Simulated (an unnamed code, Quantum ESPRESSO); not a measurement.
# MoP (P-6m2): electron–phonon coupling with Quantum ESPRESSO, part 3 of 4

Each step names its level of theory.

So far, highest frequency, solved or plainly interpolated (cm⁻¹): step 4 (phonons and couplings with ph.x: Fermi–Dirac smearing of …) 433. The relaxed cell has a = 3.241, c = 3.194 Å (conventional setting).

**5. Ground state with pw.x**

ph.x needs a tightly converged ground state on the same k mesh; the cell is that of the step before.

This step: DFT PBE, scalar-relativistic, plane waves, PseudoDojo norm-conserving pseudopotentials (Quantum ESPRESSO 7.5).

File pw.in:

```
 &control
    calculation='scf',
    prefix='x',
    outdir='./tmp',
    pseudo_dir='./pseudo',
    tprnfor=.true.,
    tstress=.true.,
 /
 &system
    ibrav=4,
    celldm(1)=6.12495614,
    celldm(3)=0.98549784,
    nat=2,
    ntyp=2,
    ecutwfc=80.0,
    ecutrho=320.0,
    occupations='smearing',
    smearing='fd',
    degauss=0.00734986,
    nbnd=19,
 /
 &electrons
    conv_thr=1.0d-11,
    mixing_beta=0.5,
 /
ATOMIC_SPECIES
 Mo     95.9500  Mo.upf
 P      30.9738  P.upf
ATOMIC_POSITIONS crystal
 Mo     0.000000000   0.000000000   0.000000000
 P      0.333333333   0.666666667   0.500000000
K_POINTS automatic
 8 8 8 0 0 0
```

Launch:

```bash
$ OMP_NUM_THREADS=1 mpirun -n 4 pw.x -nk 4 -in pw.in > pw.x.log
```

Log:

```text
[banner, memory and clock lines left out]
Program PWSCF v.7.5

     G-vector sticks info

     bravais-lattice index     =            4
     lattice parameter (alat)  =       6.1250  a.u.
     unit-cell volume          =     196.1080 (a.u.)^3
     number of atoms/cell      =            2
     number of atomic types    =            2
     number of electrons       =        19.00
     number of Kohn-Sham states=           19
     kinetic-energy cutoff     =      80.0000  Ry
     charge density cutoff     =     320.0000  Ry
     scf convergence threshold =      1.0E-11
     mixing beta               =       0.5000
     number of iterations used =            8  plain     mixing
     Exchange-correlation= PBE
                           (   1   4   3   4   0   0   0)

     celldm(1)=   6.124956  celldm(2)=   0.000000  celldm(3)=   0.985498
     celldm(4)=   0.000000  celldm(5)=   0.000000  celldm(6)=   0.000000

     crystal axes: (cart. coord. in units of alat)
               a(1) = (   1.000000   0.000000   0.000000 )
               a(2) = (  -0.500000   0.866025   0.000000 )
               a(3) = (   0.000000   0.000000   0.985498 )

     reciprocal axes: (cart. coord. in units 2 pi/alat)
               b(1) = (  1.000000  0.577350 -0.000000 )
               b(2) = (  0.000000  1.154701  0.000000 )
               b(3) = (  0.000000 -0.000000  1.014716 )

     PseudoPot. # 1 for Mo read from file:
     ./pseudo/Mo.upf
     Pseudo is Norm-conserving + core correction, Zval = 14.0
     Using radial grid of 1640 points,  6 beta functions with:
                l(1) =   0
                l(2) =   0
                l(3) =   1
                l(4) =   1
                l(5) =   2
                l(6) =   2

     PseudoPot. # 2 for P  read from file:
     ./pseudo/P.upf
     Pseudo is Norm-conserving + core correction, Zval =  5.0
     Using radial grid of 1298 points,  6 beta functions with:
                l(1) =   0
                l(2) =   0
                l(3) =   1
                l(4) =   1
                l(5) =   2
                l(6) =   2

     atomic species   valence    mass     pseudopotential
     Mo               14.00    95.95000     Mo( 1.00)
     P                 5.00    30.97380     P ( 1.00)

     12 Sym. Ops. (no inversion) found

   Cartesian axes

     site n.     atom                  positions (alat units)
         1        Mo     tau(   1) = (   0.0000000   0.0000000   0.0000000  )
         2        P      tau(   2) = (  -0.0000000   0.5773503   0.4927489  )

     number of k points=    50  Fermi-Dirac smearing, width (Ry)=  0.0073
                       cart. coord. in units 2pi/alat
        k(    1) = (   0.0000000   0.0000000   0.0000000), wk =   0.0039062
        k(    2) = (   0.0000000   0.0000000   0.1268394), wk =   0.0078125
        k(    3) = (   0.0000000   0.0000000   0.2536789), wk =   0.0078125
        k(    4) = (   0.0000000   0.0000000   0.3805183), wk =   0.0078125
        k(    5) = (   0.0000000   0.0000000  -0.5073578), wk =   0.0039062
        k(    6) = (   0.0000000   0.1443376   0.0000000), wk =   0.0234375
        k(    7) = (   0.0000000   0.1443376   0.1268394), wk =   0.0468750
        k(    8) = (   0.0000000   0.1443376   0.2536789), wk =   0.0468750
        k(    9) = (   0.0000000   0.1443376   0.3805183), wk =   0.0468750
        k(   10) = (   0.0000000   0.1443376  -0.5073578), wk =   0.0234375
        k(   11) = (   0.0000000   0.2886751   0.0000000), wk =   0.0234375
        k(   12) = (   0.0000000   0.2886751   0.1268394), wk =   0.0468750
        k(   13) = (   0.0000000   0.2886751   0.2536789), wk =   0.0468750
        k(   14) = (   0.0000000   0.2886751   0.3805183), wk =   0.0468750
        k(   15) = (   0.0000000   0.2886751  -0.5073578), wk =   0.0234375
        k(   16) = (   0.0000000   0.4330127   0.0000000), wk =   0.0234375
[...]
k(   43) = (   0.2500000   0.4330127   0.2536789), wk =   0.0468750
        k(   44) = (   0.2500000   0.4330127   0.3805183), wk =   0.0468750
        k(   45) = (   0.2500000   0.4330127  -0.5073578), wk =   0.0234375
        k(   46) = (   0.2500000   0.5773503   0.0000000), wk =   0.0234375
        k(   47) = (   0.2500000   0.5773503   0.1268394), wk =   0.0468750
        k(   48) = (   0.2500000   0.5773503   0.2536789), wk =   0.0468750
        k(   49) = (   0.2500000   0.5773503   0.3805183), wk =   0.0468750
        k(   50) = (   0.2500000   0.5773503  -0.5073578), wk =   0.0234375

     Dense  grid:    18977 G-vectors     FFT dimensions: (  36,  36,  36)

     Initial potential from superposition of free atoms

     starting charge      18.9984, renormalised to      19.0000
     Starting wfcs are   14 randomized atomic wfcs +    5 random wfcs

     Self-consistent Calculation

     iteration #  1     ecut=    80.00 Ry     beta= 0.50
     Davidson diagonalization with overlap
     ethr =  1.00E-02,  avg # of iterations =  5.5

     total energy              =    -154.40013882 Ry
     estimated scf accuracy    <       0.28449350 Ry

     iteration #  2     ecut=    80.00 Ry     beta= 0.50
     Davidson diagonalization with overlap
     ethr =  1.50E-03,  avg # of iterations =  2.1

     total energy              =    -154.47294091 Ry
     estimated scf accuracy    <       0.17952584 Ry

     iteration #  3     ecut=    80.00 Ry     beta= 0.50
     Davidson diagonalization with overlap
     ethr =  9.45E-04,  avg # of iterations =  1.1

     total energy              =    -154.50751819 Ry
     estimated scf accuracy    <       0.00340493 Ry

     iteration #  4     ecut=    80.00 Ry     beta= 0.50
     Davidson diagonalization with overlap
     ethr =  1.79E-05,  avg # of iterations =  2.9

     total energy              =    -154.50795608 Ry
     estimated scf accuracy    <       0.00017074 Ry

     iteration #  5     ecut=    80.00 Ry     beta= 0.50
     Davidson diagonalization with overlap
     ethr =  8.99E-07,  avg # of iterations =  2.8

     total energy              =    -154.50799825 Ry
     estimated scf accuracy    <       0.00001055 Ry

     iteration #  6     ecut=    80.00 Ry     beta= 0.50
     Davidson diagonalization with overlap
     ethr =  5.55E-08,  avg # of iterations =  1.8

     total energy              =    -154.50800042 Ry
     estimated scf accuracy    <       0.00000087 Ry

     iteration #  7     ecut=    80.00 Ry     beta= 0.50
     Davidson diagonalization with overlap
     ethr =  4.59E-09,  avg # of iterations =  1.8

     total energy              =    -154.50800056 Ry
     estimated scf accuracy    <       0.00000002 Ry

     iteration #  8     ecut=    80.00 Ry     beta= 0.50
     Davidson diagonalization with overlap
     ethr =  8.31E-11,  avg # of iterations =  3.3

     total energy              =    -154.50800057 Ry
     estimated scf accuracy    <          4.3E-10 Ry

     iteration #  9     ecut=    80.00 Ry     beta= 0.50
     Davidson diagonalization with overlap
     ethr =  2.28E-12,  avg # of iterations =  2.3

     total energy              =    -154.50800057 Ry
     estimated scf accuracy    <          4.4E-11 Ry

     iteration # 10     ecut=    80.00 Ry     beta= 0.50
     Davidson diagonalization with overlap
     ethr =  2.32E-13,  avg # of iterations =  2.0

     total energy              =    -154.50800057 Ry
     estimated scf accuracy    <          2.9E-11 Ry

     iteration # 11     ecut=    80.00 Ry     beta= 0.50
     Davidson diagonalization with overlap
     ethr =  1.51E-13,  avg # of iterations =  1.0

     End of self-consistent calculation

          k = 0.0000 0.0000 0.0000 (  2411 PWs)   bands (ev):

   -44.0853 -18.2234 -18.0328 -18.0328   3.2972  13.0388  13.8506  13.8506
    16.4762  17.4129  17.4129  21.2158  21.2158  22.6273  26.0328  26.0328
    26.0474  30.7752  30.7752

          k = 0.0000 0.0000 0.1268 (  2381 PWs)   bands (ev):

   -44.0824 -18.2663 -18.0291 -18.0291   3.5459  12.7039  13.9668  13.9668
    16.4074  16.8427  16.8427  21.5892  21.5892  22.8446  25.9037  25.9037
    26.9881  31.5131  31.5131

          k = 0.0000 0.0000 0.2537 (  2363 PWs)   bands (ev):

   -44.0754 -18.3686 -18.0201 -18.0201   4.2354  11.5695  14.2544  14.2544
    15.9398  15.9398  16.8642  21.3531  21.3531  23.3974  26.8890  26.8890
    28.5811  32.0117  32.7456

          k = 0.0000 0.0000 0.3805 (  2339 PWs)   bands (ev):

   -44.0684 -18.4691 -18.0110 -18.0110   5.1619  10.1283  14.4511  14.4511
    15.4828  15.4828  17.8905  20.4799  20.4799  24.1891  27.2715  29.1119
    29.1119  30.9864  33.1373

          k = 0.0000 0.0000-0.5074 (  2358 PWs)   bands (ev):

   -44.0654 -18.5103 -18.0073 -18.0073   5.7137   9.3713  14.4254  14.4254
    15.4860  15.4860  18.5035  20.0459  20.0459  24.9990  25.7797  30.2708
    31.0684  31.0684  32.1917

          k = 0.0000 0.1443 0.0000 (  2383 PWs)   bands (ev):

   -44.0809 -18.2171 -18.0809 -18.0438   3.5752  12.7851  13.7241  14.0891
    15.3654  17.3042  18.7369  20.1848  20.7122  23.5219  25.5131  26.9280
    27.3786  29.8062  31.2073

          k = 0.0000 0.1443 0.1268 (  2373 PWs)   bands (ev):

   -44.0780 -18.2594 -18.0767 -18.0400   3.8083  12.6979  13.5402  14.1642
    15.2194  16.7424  18.2314  20.7681  21.2503  23.7779  25.4315  26.6451
    27.7146  30.6241  31.8205

          k = 0.0000 0.1443 0.2537 (  2371 PWs)   bands (ev):

   -44.0711 -18.3602 -18.0665 -18.0308   4.4479  11.6993  13.6471  14.2828
    15.2825  15.9671  17.7366  20.9234  21.5239  24.5000  25.7383  27.0982
    28.8255  31.4567  32.6640

          k = 0.0000 0.1443 0.3805 (  2362 PWs)   bands (ev):

[...]
28.9131  31.7080  32.5507

          k = 0.0000 0.1443-0.5074 (  2364 PWs)   bands (ev):

[...]
30.7555  30.9741  31.1733

          k = 0.0000 0.2887 0.0000 (  2371 PWs)   bands (ev):

[...]
28.7089  28.8784  32.3288

          k = 0.0000 0.2887 0.1268 (  2367 PWs)   bands (ev):

[...]
28.4460  30.1788  32.2976

          k = 0.0000 0.2887 0.2537 (  2374 PWs)   bands (ev):

[...]
28.5745  30.7259  32.1981

          k = 0.0000 0.2887 0.3805 (  2374 PWs)   bands (ev):

[...]
28.8052  30.5190  31.8792

          k = 0.0000 0.2887-0.5074 (  2368 PWs)   bands (ev):

[...]
29.2307  29.8563  31.5764

          k = 0.0000 0.4330 0.0000 (  2381 PWs)   bands (ev):

[...]
29.9821  30.6699  33.6247

          k = 0.0000 0.4330 0.1268 (  2379 PWs)   bands (ev):

[...]
k = 0.0000 0.4330 0.2537 (  2364 PWs)   bands (ev):

[...]
k = 0.0000 0.4330 0.3805 (  2364 PWs)   bands (ev):

[...]
k = 0.0000 0.4330-0.5074 (  2366 PWs)   bands (ev):

[...]
k = 0.0000-0.5774 0.0000 (  2360 PWs)   bands (ev):

[...]
k = 0.0000-0.5774 0.1268 (  2378 PWs)   bands (ev):

[...]
k = 0.0000-0.5774 0.2537 (  2370 PWs)   bands (ev):

[...]
k = 0.0000-0.5774 0.3805 (  2352 PWs)   bands (ev):

[...]
k = 0.0000-0.5774-0.5074 (  2376 PWs)   bands (ev):

[...]
k = 0.1250 0.2165-0.5074 (  2380 PWs)   bands (ev):

[...]
k = 0.1250 0.3608-0.5074 (  2362 PWs)   bands (ev):

[...]
k = 0.1250 0.5052-0.5074 (  2364 PWs)   bands (ev):

[...]
k = 0.2500 0.4330 0.0000 (  2359 PWs)   bands (ev):

[...]
k = 0.2500 0.4330 0.1268 (  2358 PWs)   bands (ev):

[...]
k = 0.2500 0.4330 0.2537 (  2370 PWs)   bands (ev):

[...]
28.8643  29.6205  35.0866

          k = 0.2500 0.4330 0.3805 (  2365 PWs)   bands (ev):

[...]
29.0593  31.5602  34.8526

          k = 0.2500 0.4330-0.5074 (  2362 PWs)   bands (ev):

[...]
29.1767  33.6031  34.2480

          k = 0.2500 0.5774 0.0000 (  2362 PWs)   bands (ev):

[...]
28.6710  31.2609  32.4366

          k = 0.2500 0.5774 0.1268 (  2371 PWs)   bands (ev):

   -44.0492 -18.2923 -18.2135 -18.2004   6.2281  10.7397  12.0500  13.0892
    15.4588  17.5583  18.0949  18.7205  22.8764  25.7976  26.8830  28.3798
    28.4279  30.1007  34.0741

          k = 0.2500 0.5774 0.2537 (  2369 PWs)   bands (ev):

   -44.0426 -18.3043 -18.2771 -18.1883   6.2747  10.9005  12.2263  12.3167
    15.4985  18.3529  18.9196  19.6407  21.9533  24.2208  26.0671  27.8568
    28.5979  29.7201  35.2006

          k = 0.2500 0.5774 0.3805 (  2359 PWs)   bands (ev):

   -44.0360 -18.3938 -18.2619 -18.1761   6.3069  10.6307  11.6554  13.2512
    15.7189  18.6416  19.8628  20.4279  21.7383  22.4477  24.2370  27.0852
    29.4093  30.7969  35.3792

          k = 0.2500 0.5774-0.5074 (  2348 PWs)   bands (ev):

   -44.0333 -18.4305 -18.2556 -18.1710   6.3156  10.5108  11.4177  13.8421
    15.8043  18.7384  20.3359  20.4890  21.5110  22.6785  22.8771  26.6453
    29.2796  32.3867  35.1443

     the Fermi energy is    17.1801 ev

!    total energy              =    -154.50800057 Ry
     estimated scf accuracy    <          2.3E-13 Ry
     smearing contrib. (-TS)   =      -0.00167849 Ry
     internal energy E=F+TS    =    -154.50632208 Ry

     The total energy is F=E-TS. E is the sum of the following terms:
     one-electron contribution =     -28.75832137 Ry
     hartree contribution      =      25.06664347 Ry
     xc contribution           =     -24.92500341 Ry
     ewald contribution        =    -125.88964077 Ry

     convergence has been achieved in  11 iterations

     Forces acting on atoms (cartesian axes, Ry/au):

     atom    1 type  1   force =     0.00000000    0.00000000    0.00000000
     atom    2 type  2   force =     0.00000000    0.00000000    0.00000000

     Total force =     0.000000     Total SCF correction =     0.000000

     Computing stress (Cartesian axis) and pressure

          total   stress  (Ry/bohr**3)                   (kbar)     P=        2.79
   0.00000328   0.00000000  -0.00000000            0.48        0.00       -0.00
  -0.00000000   0.00000328  -0.00000000           -0.00        0.48       -0.00
  -0.00000000  -0.00000000   0.00005026           -0.00       -0.00        7.39

     XML data file, charge density, pseudopotentials, collected wavefunctions
```

Hardware: 4 MPI ranks of Arm Neoverse V1, shared host.

Numbers from this step:

```yaml
pressure: 0.2783 GPa
```

With these potentials, mesh and smearing the cell is at 0.28 GPa.

(Part 3 of 4 ends here.)

[Logs are printed without paths, hosts, clocks, repeated set-up lines and the standing remarks that a program may print on its own settings, such as how far it seeks lower states.]

[Hosts, paths, dates, database ids (printed as entryN), source tags and the programs' standing remarks are cut or masked in the printed files.]
